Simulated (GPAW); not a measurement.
An input for GPAW 26.7.0 (LiHF2 (C2/m)):

```python
import json
import numpy as np
from gpaw.mpi import world
from ase import Atoms
from gpaw import GPAW, PW, FermiDirac

atoms = Atoms(['Li', 'H', 'F', 'F'],
    cell=[[2.5474960000, -1.5348990000, 0.0000000000],
      [2.5474960000, 1.5348990000, 0.0000000000],
      [-2.5269440000, 0.0000000000, 4.2015200000]],
    scaled_positions=[[0.0000000000, 0.0000000000, 0.0000000000],
      [0.0000000000, 0.0000000000, 0.5000000000],
      [0.2098030000, 0.2098030000, 0.7507020000],
      [0.7901970000, 0.7901970000, 0.2492980000]],
    pbc=(True, True, True))
calc = GPAW(mode=PW(600),
    xc='LDA',
    kpts={'size': (10, 10, 6), 'gamma': True},
    occupations=FermiDirac(0.001),
    nbands=-8,
    convergence={'density': 1e-6, 'bands': -3},
    maxiter=100,
    txt='gs.txt')
atoms.calc = calc
res = {'energy': atoms.get_potential_energy()}
kpts = calc.get_ibz_k_points()
res['kpts'] = kpts
res['eigenvalues'] = [calc.get_eigenvalues(kpt=k) for k in range(len(kpts))]
res['n_electrons'] = calc.get_number_of_electrons()
calc.write('gs.gpw')

if world.rank == 0:
    with open('result.json', 'w') as f:
        json.dump(res, f, default=lambda x: x.tolist())
```

```sh
mpirun -n 4 gpaw python run.py
```

Q: Estimate wall time and host memory on 4 MPI ranks of Arm Neoverse V1, shared host.

It took 19 s; on shared hardware allow 9.4 s to 38 s. Peak host memory was 0.64 GiB.

[Paths, hosts, dates, memory and timing lines, banners, echoed tables and standing remarks are left out of the program output.]

[Logs are printed without paths, hosts, clocks, repeated set-up lines and the standing remarks that a program may print on its own settings, such as how far it seeks lower states.]

[Runs of the session that timed out or met a known fault of the program may be left out.]

[Hosts, paths, dates, database ids (printed as entryN), source tags and the programs' standing remarks are cut or masked in the printed files.]
